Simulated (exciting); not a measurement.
Consider AgI, space group I-4m2.

```cif
data_structure
_symmetry_space_group_name_H-M 'P 1'
_symmetry_Int_Tables_number 1
_cell_length_a 4.6556
_cell_length_b 4.6556
_cell_length_c 4.6556
_cell_angle_alpha 118.093
_cell_angle_beta 118.093
_cell_angle_gamma 93.336
_cell_volume 73.28
loop_
_atom_site_label
_atom_site_type_symbol
_atom_site_fract_x
_atom_site_fract_y
_atom_site_fract_z
_atom_site_occupancy
I1 I 0.00000 0.00000 0.00000 1
Ag2 Ag 0.25000 0.75000 0.50000 1
```

Absorber: atom 1, with 4 Ag at 2.88 Å (tetrahedral, site symmetry -4m2). Method: exciting, all-electron LAPW+lo, LDA, exchange and screened direct term (singlet BSE), 3×3×4 shifted k points, 26 conduction bands, |G+q| up to 3 bohr⁻¹ (2 in the exchange term), full RPA screening with nempty = 52, Lorentzian half width 1.54 eV.

Question: Predict the I L₃ near-edge structure at this level.

Bound core exciton? Undecided on this mesh: the first bright state (over 5 % of the brightest) lies at -0.03 eV from the Kohn–Sham onset and at -0.56 eV from the lowest bare transition of its own mesh. Maxima (height): 9.1 eV (1.00) and 17.3 eV (0.78).

Energy from the Kohn–Sham onset, core level to the lowest empty state found on the meshes used; Im ε in relative units:

| E (eV) | Im ε |
| --- | --- |
| -9.5 | 0.03 |
| -9.0 | 0.03 |
| -8.5 | 0.03 |
| -8.0 | 0.03 |
| -7.5 | 0.04 |
| -7.0 | 0.04 |
| -6.5 | 0.04 |
| -6.0 | 0.05 |
| -5.5 | 0.05 |
| -5.0 | 0.06 |
| -4.5 | 0.06 |
| -4.0 | 0.07 |
| -3.5 | 0.08 |
| -3.0 | 0.09 |
| -2.5 | 0.10 |
| -2.0 | 0.12 |
| -1.5 | 0.14 |
| -1.0 | 0.17 |
| -0.5 | 0.20 |
| 0.0 | 0.25 |
| 0.5 | 0.31 |
| 1.0 | 0.37 |
| 1.5 | 0.43 |
| 2.0 | 0.49 |
| 2.5 | 0.55 |
| 3.0 | 0.60 |
| 3.5 | 0.66 |
| 4.0 | 0.70 |
| 4.5 | 0.72 |
| 5.0 | 0.73 |
| 5.5 | 0.73 |
| 6.0 | 0.75 |
| 6.5 | 0.79 |
| 7.0 | 0.84 |
| 7.5 | 0.89 |
| 8.0 | 0.95 |
| 8.5 | 0.98 |
| 9.0 | 1.00 |
| 9.5 | 1.00 |
| 10.0 | 1.00 |
| 10.5 | 0.99 |
| 11.0 | 0.99 |
| 11.5 | 0.98 |
| 12.0 | 0.96 |
| 12.5 | 0.92 |
| 13.0 | 0.87 |
| 13.5 | 0.82 |
| 14.0 | 0.78 |
| 14.5 | 0.75 |
| 15.0 | 0.74 |
| 15.5 | 0.73 |
| 16.0 | 0.74 |
| 16.5 | 0.76 |
| 17.0 | 0.78 |
| 17.5 | 0.78 |
| 18.0 | 0.76 |
| 18.5 | 0.74 |
| 19.0 | 0.73 |
| 19.5 | 0.73 |
| 20.0 | 0.73 |
| 20.5 | 0.74 |
| 21.0 | 0.75 |

With 36 k points the binding energies are rough, and fine structure above the first lines is partly noise of the mesh. The kernel cutoff is low for a compact core orbital, so the effect of exchange is a lower bound. The zero comes from the unshifted 4×4×4 ground-state mesh; it is exact only where the band minimum lies on that mesh. The conduction states carry no spin here, so the exchange coupling to the spinor core hole is only partly held. This core level is treated alone, with no coupling to its spin–orbit partner. The Kohn–Sham onset, 4472 eV, is no photon energy (tabulated edge of the element: 4557 eV): the scale needs a rigid shift. Bands and screening come from semilocal DFT, whose small gap overscreens. Vibrations and energy-dependent lifetimes are left out. The structure is a Materials Project entry, computed there, and may be a hypothetical form.

Measured cost of this study's runs, whether or not they are used above (exciting, LDA, LAPW, AgI, 2 atoms), all on 4 MPI ranks of Intel Xeon at 2.70GHz, shared host:

| run | k-mesh | empty bands | runs | wall time |
| --- | --- | --- | --- | --- |
| SCF | 4×4×4 | – | 2 | 21 to 22 s each |
| core-level BSE | 3×3×4 | 26 | 1 | 10 min |

Each time is that of one step. Some steps read the files of earlier runs, which need not all be listed here.

[Banner, clock and machine lines of the logs are left out without a mark of their own.]

[Logs are printed without paths, hosts, clocks, repeated set-up lines and the standing remarks that a program may print on its own settings, such as how far it seeks lower states.]

[Hosts, paths, dates, database ids (printed as entryN), source tags and the programs' standing remarks are cut or masked in the printed files.]
